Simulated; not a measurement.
# Si_C (site 2) in SiC (P6_3mc), charge +2, part 2 of 2

One charge state (+2) of a antisite in SiC (P6_3mc), run in a cell of 108 host atoms with 1 C taken out and 1 Si put in.

Plane-wave PAW DFT, r2SCAN; relaxation and single points of a defect supercell at fixed charge in a uniform background.

So far: Set-up; Relaxation, r2SCAN.

**3. Single point on the relaxed structure**

Level of this step: plane-wave PAW DFT, r2SCAN; single point of a charged defect supercell on the structure relaxed with r2SCAN; PAW set soft_1.

Defect states can disperse in a cell of this size, so the energy is taken again at a 2×2×2 shifted mesh, on the relaxed structure. This run also reports how far each state near the gap is spread.

The sampling is now a 2×2×2 shifted mesh.

qp2.point/input.yaml reads:

```yaml
crystal:
  checkpoint: "../qp2.relax.run"
  host: checkpoint
total_charge: 2
basis:
  ecutwfc: 500
  xc_grid: 2
hamiltonian:
  xc: r2scan
  pseudopotentials: { kind: paw, paw: { folder: soft_1 } }
kpoints:
  mp_grid: { grid: [2, 2, 2], shift: [0.5, 0.5, 0.5] }
scf:
  occupations: { method: fermi_dirac, width: 0.01 }
  max_iter: 100
output:
  forces: true
  eigenvalues: true
  charged_corrections:
    epsilon: [7.09, 7.09, 7.35]
    static_epsilon: [10.43, 10.43, 10.95]
    defect_position: [0.666667, 0.666667, 0.374367]
  eigenstates: { localisation: true }
  populations: true
checkpoint:
  read: "../qp2.relax.run"
  write: "../qp2.point.run"
  compress: false
  write_wavefunctions: false
  write_every: 100000
```

On the command line:

```sh
dft run input.yaml --threads 8 --pin off --max-ram 15073MiB --backend cpu --events-out ev --progress --plain --runs-dir out
```

Numbers of over 12 decimals in the logs are rounded to 6 here.

The program printed:

```text
[...]
crystal.checkpoint: the structure is that of <dir>, a `relax` run, at its step 12: its result, under r2scan at a charge of 2 e; 108 atoms read, 0 with a starting moment; crystal.structure_sha256 for this input is
[...]
Crystal: 108 atoms, lattice volume = 1116.095 Å³
Basis set: ecut = 500 eV, 28399 PW (Γ), exchange–correlation on 144×144×240 points (8 copies of the dense FFT grid, shifted against one another)
Bands: 323, of which v1, the nominal top of the filled ones, is band 215 counted from 1 (214 counted from 0)
Symmetry: 1 space group operations
[...]
k-points: 4 of 8 (time reversal used)
[...]
Stability of the state it starts from, as read at its close in the unpolarized treatment: not read negative (Ritz values of 1 − χ₀K, real part plus size of imaginary part, from 1.0 to 1.5, by its mixing steps under no symmetry)
[...]
SCF iter  10: F=-48534.026121 eV  HF=-48534.026121 eV  |F-HF|=3.08e-8  |Δ(HF+E_count)|=   8.90e-8  Δρ=1.88e-6  dr2=5.55e-8  dr2_τ=2.01e-9  ethr=2.33e-11  ⟨swp⟩=11.0  Hψ=8021  notcnv=0
SCF 1 converged in 10 iterations: F = -48534.026121 eV  dr2 = 5.55e-8
[...]
SCF converged after 10 iterations
Free energy (F): -48534.026121 eV
[...]
Internal energy: -48534.015741 eV  (E = F + TS)
E sigma→0 (E₀):  -48534.020931 eV
Entropy (-TS):   -0.010380 eV (-0.096 meV/atom)
Fermi energy:    9.629588 eV
[...]
--- Forces (eV/Å), atoms counted from 1 ---
  atom   1  Si     0.03482657    -0.01466328     0.00710138
  atom   2  Si     0.47948365    -0.29595722    -0.22625904
  [... 29 atoms left out ...]
  atom  32  C     -0.04650351     0.19112644    -0.11531493
  [... 17 atoms left out ...]
  atom  50  Si     0.68618632    -0.22582824    -0.16967594
  [... 11 atoms left out ...]
  atom  62  Si     0.75793815    -0.43530121     0.45275954
  [... 5 atoms left out ...]
  atom  68  C     -0.42432271     0.03477449    -0.07767323
  [... 1 atom left out ...]
  atom  70  C     -0.19627802     0.12370808    -0.38791995
  [... 9 atoms left out ...]
  atom  80  C     -0.23790339     0.32598666    -0.13254612
  [... 11 atoms left out ...]
  atom  92  C     -0.17719939    -0.09040019    -0.12947560
  [... 5 atoms left out ...]
  atom  98  Si     0.59653901    -0.47921217    -0.16044071
  [... 2 atoms left out ...]
  atom 101  Si    -0.02738317     0.05597085    -0.07158620
  [... 2 atoms left out ...]
  atom 104  Si    -0.76529437     0.41733175    -0.00737544
  [... 4 atoms left out ...]
  max |Σ_I F_I| component: 2.51e-2 eV/Å
[...]
F Makov-Payne    = n/a  (the rows are of the electrons' constant alone; dft place-levels tells what screens the charge)
[...]
--- Band table (eV) ---
[...]
[... further k-points left out ...]
--- Löwdin populations: 108 sites ---
  site symbol       q [e]
     0     Si      2.9167
     1     Si      2.9208
  [... 29 atoms left out ...]
    31      C      4.9274
  [... 17 atoms left out ...]
    49     Si      3.1275
  [... 11 atoms left out ...]
    61     Si      3.0811
  [... 5 atoms left out ...]
    67      C      4.9264
  [... 1 atom left out ...]
    69      C      4.9304
  [... 9 atoms left out ...]
    79      C      4.9227
  [... 11 atoms left out ...]
    91      C      4.9231
  [... 5 atoms left out ...]
    97     Si      3.1325
  [... 2 atoms left out ...]
   100     Si      3.1554
  [... 2 atoms left out ...]
   103     Si      3.9694
  [... 4 atoms left out ...]
  spilling = 0.010202 (of n_electrons = 430.000000)
```

Run time: 2 min. Hardware: 8 threads of Arm Neoverse V1, shared host; peak memory 8.1 GiB.

The column dr2 measures how far the density is from self-consistency, as an energy; F and HF (Harris–Foulkes) agree once it is small.

Under r2SCAN at a 2×2×2 shifted mesh the largest force component on this structure is 0.77 eV/Å, so it isn't at rest in these settings.

States next to the filling edge at the first k-point, on the run's own zero (eigenstates.tsv). The participation number counts the atoms that a state is spread over, of 108; bands count from 0.

```csv
spin,band,energy (eV),occupation,participation,largest share on,share
both,209,8.780,2.00,67.8,C55,0.03
both,210,8.873,2.00,56.9,Si104,0.07
both,211,9.034,2.00,67.4,C21,0.04
both,212,9.056,2.00,63.5,C43,0.05
both,213,9.165,2.00,62.0,C103,0.03
both,214,9.407,2.00,32.5,Si104,0.11
both,215,9.673,0.03,13.1,Si104,0.21
both,216,12.162,0.00,67.0,Si62,0.04
both,217,12.276,0.00,88.2,Si64,0.02
both,218,12.540,0.00,69.7,Si101,0.04
both,219,12.607,0.00,86.6,Si87,0.02
```

Löwdin populations of the atoms near the centre, and their excess over far atoms of the same element, which can also hold differences between inequivalent host sites (the log counts sites from 0):

```csv
atom,distance from the centre (Å),electrons,excess
Si104,0.06,3.969,1.044
Si98,2.16,3.133,0.207
Si50,2.17,3.128,0.202
Si101,2.21,3.155,0.230
Si62,2.24,3.081,0.156
C92,3.09,4.923,-0.046
C32,3.09,4.927,-0.041
C80,3.09,4.923,-0.046
```

From the caveats of place-levels on the r2SCAN run of this state at a 2×2×2 shifted mesh, each cut to its opening words:

- charge +2: it parts from the run at its places by a charge that spreads by about 1.7 Å along one vector (1.4 Å or more is wide), by its potential at epsilon [7.09, 7.09, [...]
- charge +2: the host's ions (past the first shell or, of a walk that freed a part, those that it held) aren't shown at rest: they stand up to 0.101 Å off their sites, 1.67 [...]
- charge +2: the far atoms show a dipole or second moment of the defect's charge, for which the correction takes or leaves out 0.075 eV: further moments aren't read, and [...]
- charge +2: its sublattices stand up to 0.0375 Å off the host's, which by the two runs' forces adds about +0.05 eV to its energy against the host's, and moves the band [...]

**4. Outcome**

```json
{
  "charge": "+2",
  "total moment": "none, the run has no spin polarisation",
  "energy over the lowest state of this charge, uncorrected": "0.11 eV",
  "energy gained in the first finished relaxation of this state as set up": "8.57 eV, from the randomly displaced start",
  "largest displacement from the ideal sites": "0.35 Å",
  "neighbours of Si104": "Si 2.16, Si 2.17, Si 2.17, Si 2.28, C 3.06, C 3.06 Å",
  "move of Si104 off its site": "0.05 Å",
  "states at the filling edge": "filled in part"
}
```

**Reading.** At charge +2 the cell relaxes by 8.57 eV from its start (a figure that depends in part on that start) in its first finished relaxation; after the last one (r2SCAN) atoms stand up to 0.35 Å from the ideal sites. place-levels (r2SCAN) holds charge +2 at 2 μB (lowest) and 0 μB (0.04 eV over the lowest), and puts (+2/+1) at -0.07 eV (with band filling) above the valence top, with a gap of 2.37 eV. Another run of this charge, with another spin or start, lies 0.11 eV lower under r2SCAN at a 2×2×2 shifted mesh, a margin that sampling or further relaxation can turn. The energy fell by 8.573 eV from the randomly displaced start; against the sites as typed, Si62 ends farthest off, by 0.35 Å, once the mean shift is taken out. Under r2SCAN at a 2×2×2 shifted mesh, some levels at the filling edge are filled in part, under a smearing of 0.01 eV. Keep in mind: r2SCAN makes the gap too small and tends to spread out bound carriers; force components of up to 0.77 eV/Å remain in a run at the final settings.

[Logs are printed without paths, hosts, clocks, repeated set-up lines and the standing remarks that a program may print on its own settings, such as how far it seeks lower states.]

[Hosts, paths, dates, database ids (printed as entryN), source tags and the programs' standing remarks are cut or masked in the printed files.]

[A defect's name tells the site on which it was built; relaxed atoms can leave that site.]

[For some hosts the program warned that the k-mesh of the response run may be too coarse for force constants and the static dielectric constant; such warnings are not shown here.]
